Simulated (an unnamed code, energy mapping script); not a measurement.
## MnSe: exchange couplings from total energies

How strongly do the moments of MnSe couple under PBE0? The plan is to run several orders and fit a Heisenberg model.

Main program and level: unnamed code; PBE0; plane waves, collinear spin, no spin–orbit coupling.

Most raw output is cut from this account.

The database entry behind the starting cell is an old determination (1938), so it need not match the best structure at ambient conditions.

## 1. The starting structure

Symmetry: F-43m, No. 216, cubic system. Conventional cell: a = 5.820 Å, b = 5.820 Å, c = 5.820 Å, α = 90.00°, β = 90.00°, γ = 90.00°. Nearest to Mn lie 4 Se at 2.52 Å. Nearest to Se lie 4 Mn at 2.52 Å. Farther neighbours and most contacts between anions are not listed.

A hybrid functional removes part of the self-interaction of all shells with no element-specific parameter, at many times the cost.

## 2. Order 1: parallel, cell A of 4 atoms

The parallel order is the zero of energy for this cell and mesh.

input.yaml

```yaml
crystal:
  lattice:
    - [0.0, -2.91, -2.91]
    - [-2.91, 0.0, -2.91]
    - [2.91, 2.91, -5.82]
  atoms:
    - { symbol: Mn, position: [0.5, 0.5, 0.5], spin: 4.5 }
    - { symbol: Mn, position: [0.0, 0.0, 0.0], spin: 4.5 }
    - { symbol: Se, position: [0.125, 0.125, 0.625] }
    - { symbol: Se, position: [0.625, 0.625, 0.125] }
magnetization:
  spin_polarized: true
kpoints:
  mp_grid: { grid: [6, 6, 6] }
hamiltonian:
  xc: pbe0
scf:
  occupations: { method: fermi_dirac, width: 0.05 }
output:
  eigenvalues: true
```

Command:

```console
$ dft run input.yaml --threads 4 --pin off --max-ram 8192MiB --backend cpu --events-out ev --progress --plain --runs-dir out
```

The job ended after 3.2 min (4 threads of Arm Neoverse V1, shared host; peak memory 4.3 GiB; 12 min of CPU time).

Spin moment in the sphere by atom:

| atom | spin moment in the sphere (μB) |
| --- | --- |
| Mn1 | 4.43 |
| Mn2 | 4.43 |
| Se3 | 0.05 |
| Se4 | 0.05 |

The run ends ferromagnetic.

## 3. Compensated +− start in cell A (4 atoms)

This order reverses 6 of the 12 neighbours at 4.12 Å and 6 of the 6 neighbours at 5.82 Å, counted for an average magnetic atom.

Changes to input.yaml since step 2:

```diff
@@ -7,3 +7,3 @@
     - { symbol: Mn, position: [0.5, 0.5, 0.5], spin: 4.5 }
-    - { symbol: Mn, position: [0.0, 0.0, 0.0], spin: 4.5 }
+    - { symbol: Mn, position: [0.0, 0.0, 0.0], spin: -4.5 }
     - { symbol: Se, position: [0.125, 0.125, 0.625] }
```

Run time: 2.4 min. Hardware: 4 threads; peak memory 4.2 GiB.

Spin moment in the sphere by atom:

| atom | spin moment in the sphere (μB) |
| --- | --- |
| Mn1 | 4.37 |
| Mn2 | -4.37 |
| Se3 | 0.02 |
| Se4 | -0.02 |

The run ends antiferromagnetic, 84.10 meV a magnetic atom below the parallel order of its cell.

## 4. Order 3: parallel, cell B of 4 atoms

A new cell needs its own zero of energy.

This run holds the same structure in another cell (c 7.128 → 5.820 Å, α 73.2 → 90.0°, β 73.2 → 90.0°, γ 60.0 → 90.0°).

input.yaml, the sections that differ from step 3:

```yaml
crystal:
  lattice:
    - [0.0, -2.91, -2.91]
    - [0.0, 2.91, -2.91]
    - [5.82, 0.0, 0.0]
  atoms:
    - { symbol: Mn, position: [0.5, 0.5, 0.5], spin: 4.5 }
    - { symbol: Mn, position: [0.0, 0.0, 0.0], spin: 4.5 }
    - { symbol: Se, position: [0.0, 0.5, 0.75] }
    - { symbol: Se, position: [0.5, 0.0, 0.25] }
kpoints:
  mp_grid: { grid: [6, 6, 4] }
# magnetization, hamiltonian, scf, output: as in step 3
```

Elapsed: 2.3 min, on 4 threads; peak memory 3.4 GiB.

The run ends ferromagnetic. For each magnetic atom its energy differs from the parallel run of the first cell by -0.17 meV, an error that one common reference would have brought in.

## 5. Run 4 (compensated +−; cell B, 4 atoms)

This order reverses 8 of the 12 neighbours at 4.12 Å and 0 of the 6 neighbours at 5.82 Å, counted for an average magnetic atom.

Changes to input.yaml since step 4:

```diff
@@ -7,3 +7,3 @@
     - { symbol: Mn, position: [0.5, 0.5, 0.5], spin: 4.5 }
-    - { symbol: Mn, position: [0.0, 0.0, 0.0], spin: 4.5 }
+    - { symbol: Mn, position: [0.0, 0.0, 0.0], spin: -4.5 }
     - { symbol: Se, position: [0.0, 0.5, 0.75] }
```

Run time: 99 s. Hardware: 4 threads; peak memory 3.2 GiB.

The run ends antiferromagnetic, 109.65 meV a magnetic atom below the parallel order of its cell.

## 6. The fit

Each energy difference is a sum of couplings weighted by the pairs that the order reverses. A few near shells are fitted to the differences by least squares. Energies are those extrapolated to zero occupation width, not the free energies F.

The orders that converged (zero: parallel moments in the same cell):

| order | atoms | energy (meV a magnetic atom) | moments (μB) | moments kept as typed | opposed neighbours at 4.12, 5.82 Å |
| --- | --- | --- | --- | --- | --- |
| parallel in cell A | 4 | 0.00 | 4.43 | yes | 0, 0 |
| compensated +− in cell A | 4 | -84.10 | 4.37 | yes | 6, 6 |
| parallel in cell B | 4 | 0.00 | 4.43 | yes | 0, 0 |
| compensated +− in cell B | 4 | -109.65 | 4.35 | yes | 8, 0 |

Couplings from the energies, with E = −Σ J e·e over ordered pairs:

| pair | distance (Å) | neighbours | J (meV) |
| --- | --- | --- | --- |
| Mn–Mn | 4.12 | 12 | -6.85 |
| Mn–Mn | 5.82 | 6 | -0.155 |

These orders cannot tell some unfitted shells from fitted ones: the value at 4.12 Å holds J(4.12) + 2 J(7.13); other unfitted shells add to the values wholly or in part. No temperature is drawn.

## 7. Comparison

The first set of orders, under PBE+U (4 eV), took 1.9 min of CPU time summed over its finished orders (seed run apart), these 36 min.

| quantity | this set | first set |
| --- | --- | --- |
| J at 4.12 Å, meV | -6.85 | -5.09 |
| J at 5.82 Å, meV | -0.155 | -0.131 |

The coupling that led in the first set goes from -5.09 to -6.85 meV.

## 8. Outcome

* lowest order tried: compensated +− in cell B
* largest fitted value (a combination of shells), Mn–Mn at 4.12 Å: -6.85 meV

**Reading.** Of the orders tried, MnSe prefers the order “compensated +− in cell B” under PBE0, with 8 of 12 neighbours at 4.12 Å and 0 of 6 neighbours at 5.82 Å opposed. Orders that were not tried, spirals among them, may lie lower. The coupling at 4.12 Å is 1.3 times that of the first set, at 19 times the CPU time. The largest fitted value is -6.9 meV, at 4.12 Å. It is a combination of shells that these orders cannot split, so neither its size nor its sign can be laid on that pair alone. The orders also reverse pairs at 7.13 Å, which are not fitted, so the fitted values hold their part too. No fitted order reverses the pairs at 8.23 Å, so their coupling is unknown and is set to zero in the model. 2 energy differences fix 2 couplings with none to spare, so the fit tests nothing. In the fitted orders moments change by up to 1.8 % against the parallel run of the same cell, so their size stays put. With a near shell that the orders cannot separate, no temperature is given.

[Logs and program files are shortened in this print: banners, set-up blocks, solver, clock and traceback lines can be left out without a mark of their own.]

[Logs are printed without paths, hosts, clocks, repeated set-up lines and the standing remarks that a program may print on its own settings, such as how far it seeks lower states.]

[Hosts, paths, dates, database ids (printed as entryN), source tags and the programs' standing remarks are cut or masked in the printed files.]

[Where a cell is said to come from a database of computed structures, the database is the Materials Project.]
